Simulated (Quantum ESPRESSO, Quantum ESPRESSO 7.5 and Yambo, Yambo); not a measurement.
**Excitons of PbSe (Clausthalite): kernels and approximations**

Aim: the absorption spectrum of PbSe (Clausthalite) with electron-hole interaction, and what each part of the kernel does.

Calculated with Quantum ESPRESSO 7.5 and Yambo 5.3.0; PBE and many-body steps on it, plane waves.

### Step 1. The starting structure

The structure is cubic, space group Fm-3m (No. 225). Conventional cell: a = 6.121 Å, b = 6.121 Å, c = 6.121 Å, α = 90.00°, β = 90.00°, γ = 90.00°. Nearest to Pb lie 6 Se at 3.06 Å. Nearest to Se lie 6 Pb at 3.06 Å. Farther neighbours and most contacts between anions are not listed.

The cell and positions come from the Crystallography Open Database and are kept as given unless a step says otherwise. Spin-orbit coupling is left out unless a step names it.

### Step 2. Empty states on the mesh, 4×4×4 mesh, 107 bands

This step: Quantum ESPRESSO 7.5; DFT, PBE, plane waves, norm-conserving pseudopotentials.

The sums over transitions need many empty states on a uniform mesh; this step solves for them.

Contents of pw.in:

```
&control
  calculation = 'nscf'
  prefix = 'x'
  outdir = 'o'
  pseudo_dir = 'pseudo'
/
&system
  ibrav = 0
  nat = 2
  ntyp = 2
  ecutwfc = 104.0
  nbnd = 107
  force_symmorphic = .true.
/
&electrons
  conv_thr = 1e-9
  electron_maxstep = 80
  diago_full_acc = .true.
  diago_thr_init = 5e-6
/
ATOMIC_SPECIES
  Pb 207.2 Pb.upf
  Se 78.971 Se.upf
CELL_PARAMETERS angstrom
  -0.0000000000 3.0606500000 3.0606500000
  3.0606500000 -0.0000000000 3.0606500000
  3.0606500000 3.0606500000 -0.0000000000
ATOMIC_POSITIONS crystal
  Pb 0.0000000000 0.0000000000 0.0000000000
  Se 0.5000000000 0.5000000000 0.5000000000
K_POINTS automatic
  4 4 4 0 0 0
```

On the command line:

```
> OMP_NUM_THREADS=1 mpirun -n 4 pw.x -nk 4 -in pw.in > pw.out
```

Output:

```text
Program PWSCF v.7.5 starts

     This program is part of the open-source Quantum ESPRESSO suite
     for quantum simulation of materials; please cite
         "P. Giannozzi et al., J. Phys.:Condens. Matter 21 395502 (2009);
         "P. Giannozzi et al., J. Phys.:Condens. Matter 29 465901 (2017);
         "P. Giannozzi et al., J. Chem. Phys. 152 154105 (2020);
     in publications or presentations arising from this work. More details at

     Atomic positions and unit cell read from directory:
     o/x.save/

     Message from routine setup:
[...]
-196.7043-136.1826-136.1826-136.1826-128.8480 -70.5360 -70.5359 -70.5359
[...]
65.8415  66.1852  67.2631  67.2631  69.1512  69.1512  70.7849  71.0787
    71.0787  71.6820  72.8257  73.3405  73.9001  73.9001  73.9739  74.8332
    74.8332  76.8727  76.8727

          k = 0.3536 0.0000 0.0000 (  6971 PWs)   bands (ev):

     [... further k-points ...]

     highest occupied, lowest unoccupied level (ev):    10.8961   11.1937

     XML data file, pseudopotentials, collected wavefunctions

=------------------------------------------------------------------------------=
   JOB DONE.
=------------------------------------------------------------------------------=
```

The job ended after 15 s (4 MPI ranks of Arm Neoverse V1, shared host; peak memory 0.49 GiB; 58 s of CPU time).

Numbers from this step:

```yaml
gap: 0.2975 eV
k_of_the_valence_top: 0, 0, -0.5
k_of_the_conduction_bottom: 0, 0, -0.5
least_direct_gap: 0.2975 eV
k_points_computed: 8
lowest_point_of_the_top_converged_band_above_the_valence_top: 65.0102 eV
```

On this mesh the gap is 0.298 eV.

The density comes from a self-consistent run that is not shown.

### Step 3. Conversion and set-up

This step: Yambo 5.3.0; conversion and set-up on PBE, plane waves, norm-conserving pseudopotentials.

The states are converted to the many-body program's format and the q mesh is built.

On the command line:

```
> (cd o/x.save; p2y > p2y.log; mv SAVE ../..); yambo > setup.log
```

Output:

```text
 Yambo, version 5.3.0

 [02] CORE Variables Setup
 =========================

  [02.01] Unit cells
  ==================

  Cell kind             :  FCC
  Atoms in the cell     :  Pb  Se
  number of Pb atoms    :  1
  number of Se atoms    :  1

  List of atomic masses
  Mass of Pb    :  207.2000
  Mass of Se    :  78.97100

  List of atomic coordinates    : [cc]
  Pb1       :  0.000000  0.000000  0.000000  order 1
  Se1       :  5.783790  5.783790  5.783790  order 2

  Alat factors          :  5.783790  5.783790  5.783790 [a.u.]
  Direct lattice volume :  386.9614 [a.u.]
[...]
==========================================

 IBZ Q-points                                      :   8
 BZ  Q-points                                      :   64

 K/Q-points units:
 rlu = crystal or reduced units; cc = cartesian coordinates; iku = interal k-units

 Q [1]          [rlu]:  0.000000  0.000000  0.000000
 Q [2]          [rlu]: -0.51579E-17 -0.51579E-17  0.25000
 Q [3]          [rlu]:  0.10316E-16  0.10316E-16 -0.50000
[...]
Q [7]          [rlu]: -0.18607E-16 -0.50000     -0.50000
 Q [8]          [rlu]:  0.250000 -0.500000 -0.250000

  [03.01] X indexes
  =================

   [03.01.01] Sigma indexes
   ========================

 [06] Game Over & Game summary
```

### Step 4. Screening and self-energy, 4×4×4 mesh, 107 bands, screening to 149.7 eV

G0W0 replaces the xc potential by the self-energy, built once from these orbitals. Only a window of levels is corrected, while the sums run over the empty bands that the input names.

This step: G0W0 on PBE, plane waves, norm-conserving pseudopotentials.

Contents of gw1.in:

```
HF_and_locXC
gw0
dyson
ppa
em1d
rim_cut
RandQpts= 1000000
RandGvec= 1 RL
EXXRLvcs= 104 Ry
VXCRLvcs= 416 Ry
Chimod= "HARTREE"
% BndsRnXp
 1 | 107 |
%
NGsBlkXp= 11 Ry
% LongDrXp
 1 | 1 | 1 |
%
% GbndRnge
 1 | 107 |
%
DysSolver= "n"
ExtendOut
PPAPntXp= 27.21138 eV
% QPkrange
 3 | 3 | 22 | 25 |
 1 | 1 | 22 | 25 |
%
```

On the command line:

```
> OMP_NUM_THREADS=1 mpirun -n 4 yambo -F gw1.in -J gw1 -C gw1 > gw1.log
```

Output:

```text
 Yambo, version 5.3.0

 [02] CORE Variables Setup
 =========================

  [... cell, symmetries and grids as in the set-up ...]

  [02.05] Energies & Occupations
  ==============================

  [X] === General ===
  [X] Electronic Temperature                        :  0.000000  0.000000 [eV K]
  [X] Bosonic    Temperature                        :  0.000000  0.000000 [eV K]
  [X] Finite Temperature mode                       : no
  [X] El. density                                   :  0.80221E+24 [cm-3]
[...]
QP @ state[ 1 ] b range                          :  22  25
   QP @ state[ 2 ] K range                          :  3  3
   QP @ state[ 2 ] b range                          :  22  25
   GF energies kind                                 : Perdew, Burke & Ernzerhof(X)+Perdew, Burke & Ernzerhof(C)
   GF WF`s kind                                     : Perdew, Burke & Ernzerhof(X)+Perdew, Burke & Ernzerhof(C)
   Xs energies kind                                 : Perdew, Burke & Ernzerhof(X)+Perdew, Burke & Ernzerhof(C)
   Xs WF`s kind                                     : Perdew, Burke & Ernzerhof(X)+Perdew, Burke & Ernzerhof(C)

 [11] Game Over & Game summary
```

Numbers from this step:

```yaml
g0w0_gap_on_the_points_computed: 0.3212 eV
starting_gap_on_the_mesh: 0.2975 eV
k_of_the_valence_top: 0, 0, -0.5
k_of_the_conduction_bottom: 0, 0, -0.5
least_direct_g0w0_gap_on_the_computed_points: 0.3212 eV
```

The gap on the mesh goes from 0.30 eV to 0.32 eV, a correction of +0.02 eV.

The gap opens by 0.024 eV; the next steps shift the empty bands rigidly by 0.024 eV.

### Step 5. Empty states on the mesh, 4×4×4 mesh, 36 bands

This step: Quantum ESPRESSO 7.5; DFT, PBE, plane waves, norm-conserving pseudopotentials.

Edit pw.in of step 2 so:

```diff
@@ -11,3 +11,3 @@
   ecutwfc = 104.0
-  nbnd = 107
+  nbnd = 36
   force_symmorphic = .true.
```

On the command line:

```
> OMP_NUM_THREADS=1 mpirun -n 4 pw.x -nk 4 -in pw.in > pw.out
```

Output:

```text
[banner, memory and clock lines left out]
Program PWSCF v.7.5 starts

     Atomic positions and unit cell read from directory:
     o/x.save/

     Message from routine setup:
     using ibrav=0 with symmetry is DISCOURAGED, use correct ibrav instead

     G-vector sticks info

     bravais-lattice index     =            0
     lattice parameter (alat)  =       8.1795  a.u.
     unit-cell volume          =     386.9614 (a.u.)^3
     number of atoms/cell      =            2
     number of atomic types    =            2
     number of electrons       =        46.00
[...]
23.2172  26.8760  26.9091  26.9091

          k =-0.3536-0.3536 0.3536 (  6934 PWs)   bands (ev):

  -196.7043-136.1826-136.1826-136.1826-128.8480 -70.5360 -70.5359 -70.5359
[...]
-5.9108  -5.9108  -1.6343   2.0942   9.4268   9.4268  10.8961  11.1937
    12.5989  12.5989  19.4551  21.0846  21.0846  21.0861  22.7495  22.7495
    27.0119  27.0119  28.5105  29.0147

          k = 0.3536 0.0000 0.0000 (  6971 PWs)   bands (ev):

     [... further k-points ...]

     highest occupied, lowest unoccupied level (ev):    10.8961   11.1937

     XML data file, pseudopotentials, collected wavefunctions
```

Wall time 3.5 s (4 MPI ranks); peak memory 0.32 GiB; 14 s of CPU time.

This step gave:

| Quantity | Value |
| --- | --- |
| gap | 0.2975 eV |
| k of the valence top | 0, 0, -0.5 |
| k of the conduction bottom | 0, 0, -0.5 |
| least direct gap | 0.2975 eV |
| k points computed | 8 |
| lowest point of the top converged band, above the valence top | 15.02 eV |

On this mesh the gap is 0.298 eV.

### Step 6. Conversion and set-up

This step: Yambo 5.3.0; conversion and set-up on PBE, plane waves, norm-conserving pseudopotentials.

On the command line:

```
> (cd o/x.save; p2y > p2y.log; mv SAVE ../..); yambo > setup.log
```

Output:

```text
 Yambo, version 5.3.0

 [02] CORE Variables Setup
 =========================

  [02.01] Unit cells
  ==================

  Cell kind             :  FCC
  Atoms in the cell     :  Pb  Se
  number of Pb atoms    :  1
  number of Se atoms    :  1

  List of atomic masses
  Mass of Pb    :  207.2000
  Mass of Se    :  78.97100

  List of atomic coordinates    : [cc]
  Pb1       :  0.000000  0.000000  0.000000  order 1
  Se1       :  5.783790  5.783790  5.783790  order 2

  Alat factors          :  5.783790  5.783790  5.783790 [a.u.]
  Direct lattice volume :  386.9614 [a.u.]
[...]
==========================================

 IBZ Q-points                                      :   8
 BZ  Q-points                                      :   64

 K/Q-points units:
 rlu = crystal or reduced units; cc = cartesian coordinates; iku = interal k-units

 Q [1]          [rlu]:  0.000000  0.000000  0.000000
 Q [2]          [rlu]: -0.51579E-17 -0.51579E-17  0.25000
 Q [3]          [rlu]:  0.10316E-16  0.10316E-16 -0.50000
[...]
Q [7]          [rlu]: -0.18607E-16 -0.50000     -0.50000
 Q [8]          [rlu]:  0.250000 -0.500000 -0.250000

  [03.01] X indexes
  =================

   [03.01.01] Sigma indexes
   ========================

 [06] Game Over & Game summary
```

[end of part 1 of 4]

[Paths, hosts, dates, memory and timing lines, banners, echoed tables and standing remarks are left out of the program output.]

[Logs are printed without paths, hosts, clocks, repeated set-up lines and the standing remarks that a program may print on its own settings, such as how far it seeks lower states.]

[Runs of the session that timed out or met a known fault of the program may be left out.]

[Hosts, paths, dates, database ids (printed as entryN), source tags and the programs' standing remarks are cut or masked in the printed files.]
